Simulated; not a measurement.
# H_i (bond centre, by F) in YF3 (Pnma), charge −1, part 2 of 2

Wanted: the geometry of H_i (bond centre, by F) at charge −1 in YF3 (Pnma), and the states that it brings. We take a cell of 64 host atoms with 1 H put in.

Plane-wave PAW DFT, r2SCAN; relaxation and single points of a defect supercell at fixed charge in a uniform background.

So far: Starting point; Geometry, r2SCAN.

## (2) Geometry, r2SCAN (continued)

Level of this step: plane-wave PAW DFT, r2SCAN; relaxation of all atoms of a defect supercell at fixed charge in a uniform background.

Step by step:

```
step  energy less that of the first step (eV)  largest force component (eV/Å)
   1                                   0.0000                         23.6220
   2                                  -6.3111                          9.0234
   3                                  -8.8147                          4.3836
   4                                 -10.0029                          0.9551
   5                                 -10.4719                          0.6457
   6                                 -10.6725                          0.9000
   7                                 -10.9284                          0.7468
   8                                 -11.2255                          0.6894
   9                                 -11.5310                          0.6811
  10                                 -11.9346                          0.6483
  11                                 -12.3189                          0.5539
  12                                 -12.6385                          0.2659
  13                                 -12.6731                          0.1874
  14                                 -12.6906                          0.0294
  15                                 -12.6908                          0.0089
```

The atoms that moved most (Å, from the sites as typed, ahead of the random displacement, the mean shift of all atoms taken out):

```csv
atom,dx,dy,dz,length
H65,1.535,0.000,-0.821,1.741
F56,0.349,0.000,0.297,0.458
F11,0.080,-0.252,-0.294,0.396
F28,0.080,0.252,-0.294,0.396
Y2,-0.170,0.000,0.131,0.214
F51,-0.194,0.000,0.002,0.194
Y37,0.116,0.000,-0.132,0.175
F19,-0.079,0.000,0.142,0.163
```

The largest force component ends at 0.0089 eV/Å, within the tolerance of 0.02 eV/Å. The energy fell by 12.69 eV, counted from the randomly displaced start.

Neighbours of H65 at the end:

| atom | distance (Å) |
| --- | --- |
| Y37 | 1.962 |
| Y2 | 2.106 |
| F11 | 2.118 |
| F28 | 2.118 |
| F56 | 2.128 |
| F51 | 2.230 |
| F41 | 2.540 |
| F58 | 2.541 |

## (3) Single point

This run also reports how far each state near the gap is spread.

File qm1.point/input.yaml:

```yaml
crystal:
  checkpoint: "../qm1.relax.run"
  host: checkpoint
total_charge: -1
basis:
  ecutwfc: 500
  xc_grid: 2
hamiltonian:
  xc: r2scan
kpoints:
  mp_grid: { grid: [1, 1, 1] }
scf:
  occupations: { method: fixed }
  max_iter: 60
output:
  forces: true
  eigenvalues: true
  charged_corrections:
    epsilon: [2.81, 2.74, 2.67]
    static_epsilon: [10.69, 10.35, 16.22]
    defect_position: [0.402248, 0.347752, 0.66232]
  eigenstates: { localisation: true }
  populations: true
  band_densities: [{ bands: [v1, v1] }, { bands: [c1, c1] }]
  write_density: true
  write_potential: true
  volumetric_format: npy
  elf: true
checkpoint:
  read: "../qm1.relax.run"
  write: "../qm1.point.run"
  compress: false
  write_wavefunctions: false
  write_every: 100000
```

Command:

```bash
dft run input.yaml --threads 4 --pin off --max-ram 6594MiB --backend cpu --events-out ev --progress --plain --runs-dir out
```

Numbers of over 12 decimals in the logs are rounded to 6 here.

The log of the run:

```text
[...]
crystal.checkpoint: the structure is that of <dir>, a `relax` run, at its step 15: its result, under r2scan at a charge of -1 e; 65 atoms read, 0 with a starting moment; crystal.structure_sha256 for this input is
[...]
Crystal: 65 atoms, lattice volume = 766.085 Å³
Basis set: ecut = 500 eV, 19437 PW (Γ), exchange–correlation on 144×144×128 points (8 copies of the dense FFT grid, shifted against one another)
Bands: 322, of which v1, the nominal top of the filled ones, is band 257 counted from 1 (256 counted from 0)
Symmetry: 1 space group operations
[...]
k-points: 1
[...]
Stability of the state it starts from, as read at its close in the unpolarized treatment: not read negative (Ritz values of 1 − χ₀K, real part plus size of imaginary part, from 1.1 to 1.6, by its mixing steps under no symmetry)
[...]
SCF iter   1: F=—  HF=-100775.329425 eV  |F-HF|=—  |Δ(HF+E_count)|=         —  Δρ=4.51e-7  dr2=1.27e-9  dr2_τ=1.24e-10  ethr=1.00e-12  ⟨swp⟩=3.0  Hψ=789  notcnv=0
[...]
SCF iter   2: F=-100775.329425 eV  HF=-100775.329425 eV  |F-HF|=1.75e-10  |Δ(HF+E_count)|=  4.37e-10  Δρ=2.81e-7  dr2=5.53e-10  dr2_τ=4.53e-11  ethr=1.00e-12  ⟨swp⟩=6.0  Hψ=1263  notcnv=0
SCF 1 converged in 2 iterations: F = -100775.329425 eV  dr2 = 5.53e-10
[...]
SCF converged after 2 iterations
Free energy (F): -100775.329425 eV
[...]
Internal energy: -100775.329425 eV  (E = F + TS)
E sigma→0 (E₀):  -100775.329425 eV
Fermi energy:    8.373462 eV
[...]
--- Forces (eV/Å), atoms counted from 1 ---
  atom   1  Y     -0.00883941     0.00114831    -0.00235223
  atom   2  Y      0.00426747    -0.00051754    -0.00511484
  [... 34 atoms left out ...]
  atom  37  Y     -0.00006676     0.00137808     0.00423453
  [... 3 atoms left out ...]
  atom  41  F     -0.00050384     0.00400422     0.00082922
  [... 1 atom left out ...]
  atom  43  F     -0.00077349     0.00182007    -0.00109854
  [... 3 atoms left out ...]
  atom  47  F      0.00106398    -0.00149357     0.00080055
  [... 3 atoms left out ...]
  atom  51  F      0.00161394    -0.00018795     0.00061157
  [... 4 atoms left out ...]
  atom  56  F     -0.00082184     0.00019421    -0.00000266
  [... 1 atom left out ...]
  atom  58  F      0.00049915    -0.00434871     0.00071658
  [... 1 atom left out ...]
  atom  60  F     -0.00030841    -0.00191625    -0.00109611
  [... 2 atoms left out ...]
  atom  63  F      0.00106682     0.00052510     0.00060083
  [... 1 atom left out ...]
  atom  65  H      0.00163148     0.00098611    -0.00443384
  max |Σ_I F_I| component: 3.57e-3 eV/Å
[...]
F Makov-Payne    = n/a  (the rows are of the electrons' constant alone; dft place-levels tells what screens the charge)
[...]
--- Band table (eV) ---
[...]
--- Löwdin populations: 65 sites ---
  site symbol       q [e]
     0      Y      9.5332
     1      Y      9.5901
  [... 34 atoms left out ...]
    36      Y      9.6504
  [... 3 atoms left out ...]
    40      F      7.4623
  [... 1 atom left out ...]
    42      F      7.4797
  [... 3 atoms left out ...]
    46      F      7.4771
  [... 3 atoms left out ...]
    50      F      7.4829
  [... 4 atoms left out ...]
    55      F      7.4605
  [... 1 atom left out ...]
    57      F      7.4623
  [... 1 atom left out ...]
    59      F      7.4797
  [... 2 atoms left out ...]
    62      F      7.4771
  [... 1 atom left out ...]
    64      H      1.2727
  spilling = 0.002533 (of n_electrons = 514.000000)
--- Band densities, each state counted as filled ---
  window                                       electrons  max residual (eV)  cut levels
  bands: [v1, v1]                               2.000000             2.6e-9           0
  bands: [c1, c1]                               2.000000             2.5e-6           0
```

Elapsed: 6.9 s, on 4 threads of Arm Neoverse V2, shared host; peak memory 1.3 GiB.

States next to the filling edge at the first k-point, on the run's own zero (eigenstates.tsv). The participation number counts the atoms that a state is spread over, of 65; bands count from 0.

| spin | band | energy (eV) | occupation | participation | largest share on | share |
| --- | --- | --- | --- | --- | --- | --- |
| both | 251 | 4.960 | 2.00 | 19.4 | F48 | 0.09 |
| both | 252 | 4.968 | 2.00 | 16.6 | F24 | 0.17 |
| both | 253 | 4.980 | 2.00 | 30.7 | F19 | 0.08 |
| both | 254 | 5.011 | 2.00 | 13.3 | F56 | 0.15 |
| both | 255 | 5.093 | 2.00 | 17.4 | F19 | 0.16 |
| both | 256 | 8.373 | 2.00 | 2.6 | H65 | 0.60 |
| both | 257 | 13.598 | 0.00 | 22.2 | Y3 | 0.09 |
| both | 258 | 13.693 | 0.00 | 24.3 | Y2 | 0.10 |
| both | 259 | 13.718 | 0.00 | 18.0 | Y38 | 0.17 |
| both | 260 | 13.810 | 0.00 | 11.7 | Y5 | 0.23 |
| both | 261 | 13.860 | 0.00 | 27.1 | Y2 | 0.08 |

Under r2SCAN at the zone centre alone, the highest filled state is spread over 3 of 65 atoms, and the lowest empty one, 5.22 eV above it, is spread over 22 of 65 atoms.

Löwdin populations of the atoms near the centre, and their excess over far atoms of the same element, which can also hold differences between inequivalent host sites (the log counts sites from 0):

| atom | distance from the centre (Å) | electrons | excess |
| --- | --- | --- | --- |
| Y37 | 1.08 | 9.650 | 0.137 |
| F51 | 1.25 | 7.483 | 0.004 |
| H65 | 1.74 | 1.273 | - |
| F63 | 2.26 | 7.477 | -0.002 |
| F47 | 2.26 | 7.477 | -0.002 |
| F41 | 2.31 | 7.462 | -0.017 |
| F58 | 2.31 | 7.462 | -0.017 |
| F56 | 3.12 | 7.460 | -0.019 |

Smooth density of the highest filled band in the ac plane at fractional y = 0.348, through the centre, with atoms of Y and F within 0.45 Å of it.

Ten steps, logarithmic in the rise over the least value, from '0' (-0.01 × 1e-2 Å⁻³) to '9' (9.35 × 1e-2 Å⁻³), each cell a mean:
```
00000000001211012100000000
00000000134542002000000000
00000110257864000000000000
00000330369983100000000000
00012231148964310000000000
00011100124677410000000000
00000000257875200000000000
00000000135434431000000000
00000000121367753100000000
00000000254478764100000000
00000000487368753100000000
00000000476356632310000000
00000000242244337731100000
00000000010132159865310000
00000000000010046996310000
00000000011110004886302200
00000000001121003554104411
00000000012111001222002211
00000000013210000000000000
00000000112110000000000000
00000000000000000000000000
00000000012000000000000000
00000000144100000000000000
00000000132000001000000000
```
Columns run along a (9.4 Å), rows up along c (8.8 Å). Atoms in or near the plane, at fractional coordinates: Y at (0.44, 0.29), F at (0.90, 0.29), F at (0.36, 0.06), F at (0.66, 0.41), F at (0.05, 0.06), F at (0.19, 0.31), Y at (0.45, 0.77), F at (0.89, 0.80), F at (0.64, 0.94), F at (0.05, 0.56), F at (0.20, 0.81).

Smooth density of the lowest empty band in the ac plane at fractional y = 0.348, through the centre, with atoms of Y and F within 0.45 Å of it.

Values in units of 1e-2 Å⁻³, 13 rows by 16 columns, each cell a mean:
```
0.2 0.1 0.0 0.0 0.0 0.0 0.0 0.0 0.0 0.0 0.0 0.0 0.1 0.7 0.9 0.4
0.3 0.2 0.0 0.0 0.0 0.0 0.1 0.1 0.0 0.0 0.0 0.0 0.0 0.0 0.1 0.2
0.1 0.1 0.1 0.1 0.1 0.1 0.1 0.2 0.1 0.0 0.0 0.0 0.0 0.0 0.7 0.2
0.3 0.2 0.1 0.0 0.1 0.3 0.7 0.1 0.1 0.0 0.0 0.0 0.2 0.2 0.1 0.2
0.3 0.2 0.0 0.0 0.0 0.1 0.1 0.0 0.1 0.0 0.0 0.0 0.5 1.0 0.2 0.1
0.2 0.1 0.0 0.0 0.0 0.0 0.0 0.0 0.0 0.0 0.0 0.1 0.2 0.4 0.3 0.1
0.1 0.1 0.0 0.0 0.0 0.1 0.1 0.0 0.0 0.0 0.0 0.1 0.6 1.7 1.5 0.5
0.3 0.1 0.0 0.0 0.0 0.2 0.6 0.5 0.0 0.0 0.2 0.0 0.0 0.3 0.6 0.5
0.2 0.1 0.0 0.1 0.0 0.1 0.6 0.5 0.0 0.0 0.1 0.0 0.0 0.0 0.3 0.1
0.1 0.1 0.1 0.0 0.1 0.6 1.2 0.2 0.1 0.0 0.0 0.0 0.0 0.0 0.5 0.3
0.5 0.2 0.1 0.0 0.0 0.2 0.1 0.3 0.3 0.1 0.0 0.0 0.2 0.3 0.1 0.3
0.1 0.0 0.0 0.0 0.0 0.0 0.0 0.1 0.1 0.1 0.0 0.0 0.2 0.3 0.1 0.1
0.3 0.1 0.0 0.0 0.0 0.0 0.0 0.0 0.0 0.0 0.0 0.1 0.3 1.1 0.9 0.2
```
Columns run along a (9.4 Å), rows up along c (8.8 Å). Atoms in or near the plane, at fractional coordinates: Y at (0.44, 0.29), F at (0.90, 0.29), F at (0.36, 0.06), F at (0.66, 0.41), F at (0.05, 0.06), F at (0.19, 0.31), Y at (0.45, 0.77), F at (0.89, 0.80), F at (0.64, 0.94), F at (0.05, 0.56), F at (0.20, 0.81).

ELF in the ac plane at fractional y = 0.348, through the centre, with atoms of Y and F within 0.45 Å of it. It is the smooth field of the valence electrons, not physical close to the nuclei.

Ten even steps from '_' (0.02) to '@' (0.87), each cell a mean:
```
++##**::______..==**++::__..**@@@@@@**..::--::____..
__..____::==--..__..______..**@@%%@@##::____......__
______==##%%%%++..__::==--..--%%@@%%**..__--**##**--
..__::##@@%%%%%%::..##@@%%==..--++++::__::##@@%%@@##
::__::##%%**%%%%::==@@@@@@%%--__________--%%%%##%%%%
..__..**@@@@@@##..++@@@@@@@@--__....____--%%@@%%@@##
______..++##**--__--@@@@@@##::::====..____++##%%**::
..::..____....____..--****::__--++++::______..::..__
**####==______::====::..______..----..____________::
%%@@@@##::__..++%%%%##::________________::--..____++
@@%%@@%%--__::##@@@@%%==______________..==++==..__**
%%@@%%**..__..**%%@@%%==______..--==::..==**==..__==
++**==..______::**##++::____..++%%@@##::..--::____..
__..____--==::__........____::%%@@%%%%++______..____
____..++%%%%##--__..++##**::..##@@%%@@**__..==****--
..__--%%@@%%@@**..++@@@@@@**..==%%%%%%==__++%%@@%%##
::__--%%%%##%%**::##@@%%@@%%::__::==--__..##@@%%%%%%
..__..**@@@@@@++..##@@@@@@%%::__________..##@@%%@@##
______::**##++..__--%%@@@@++__::::..______==##%%##==
__....____..____....::----....--==--..______::--::__
++####==______--**##++::______::::..______________..
%%@@@@##--__..**%%@@@@##::______________----::____++
@@%%@@%%--__..##@@@@@@%%--____..::::__..++**==..__**
%%@@@@##::__..++%%@@@@**..__--##%%##--..==**==..__==
```
Columns run along a (9.4 Å), rows up along c (8.8 Å). Atoms in or near the plane, at fractional coordinates: Y at (0.44, 0.29), F at (0.90, 0.29), F at (0.36, 0.06), F at (0.66, 0.41), F at (0.05, 0.06), F at (0.19, 0.31), Y at (0.45, 0.77), F at (0.89, 0.80), F at (0.64, 0.94), F at (0.05, 0.56), F at (0.20, 0.81).

From the caveats of place-levels on the r2SCAN run of this state at the zone centre alone, each cut to its opening words:

- charge −1: how wide its charge is, is not read beside other atoms or cores, and a band state would take no correction
- charge −1: its only k-point is the zone centre, where a defect's energies can be off by tenths of an eV or more
- charge −1: its displacements don't fall off away from the defect: farther atoms stand 0.07 Å off the host's places

## (4) Results

```yaml
charge: −1
total_moment: none, the run has no spin polarisation
energy_gained_in_the_first_finished_relaxation_of_this_state_as_set_up: 12.69 eV, from the start as set up
largest_displacement_from_the_places_given_at_the_start: 1.74 Å
neighbours_of_h65: Y 1.96, Y 2.11, F 2.12, F 2.12, F 2.13, F 2.23 Å
correction_by_place_levels_image_charge_and_alignment_r2scan: 0.11 eV
highest_filled_state_at_the_first_k_point: spread over 3 of 65 atoms
lowest_empty_state_at_the_first_k_point: 5.22 eV above it, spread over 22 of 65 atoms
```

**Reading.** At charge −1 the cell relaxes by 12.69 eV from its start (a figure that depends in part on that start) in its first finished relaxation; after the last one (r2SCAN) atoms stand up to 1.74 Å from the places given at the start; at the first k-point the highest filled state is spread over 3 of 65 atoms and the lowest empty one lies 5.22 eV above it. place-levels (r2SCAN) holds charge −1 at 0 μB, and puts (0/−1) at 4.59 eV (no change of the lowest state) above the valence top, with a gap of 8.67 eV. The energy fell by 12.691 eV from the randomly displaced start; against the sites as typed, H65 ends farthest off, by 1.74 Å, once the mean shift is taken out. H65 ends 1.74 Å from where it was put, so the defect's name tells the start alone. Limits: sampling at the zone centre alone can move energies of charged and open-shell states by tenths of an eV or more in cells of this size; the images are only 8.8 Å apart; r2SCAN makes the gap too small and tends to spread out bound carriers.

[Logs are printed without paths, hosts, clocks, repeated set-up lines and the standing remarks that a program may print on its own settings, such as how far it seeks lower states.]

[Hosts, paths, dates, database ids (printed as entryN), source tags and the programs' standing remarks are cut or masked in the printed files.]

[A defect's name tells the site on which it was built; relaxed atoms can leave that site.]

[For some hosts the program warned that the k-mesh of the response run may be too coarse for force constants and the static dielectric constant; such warnings are not shown here.]
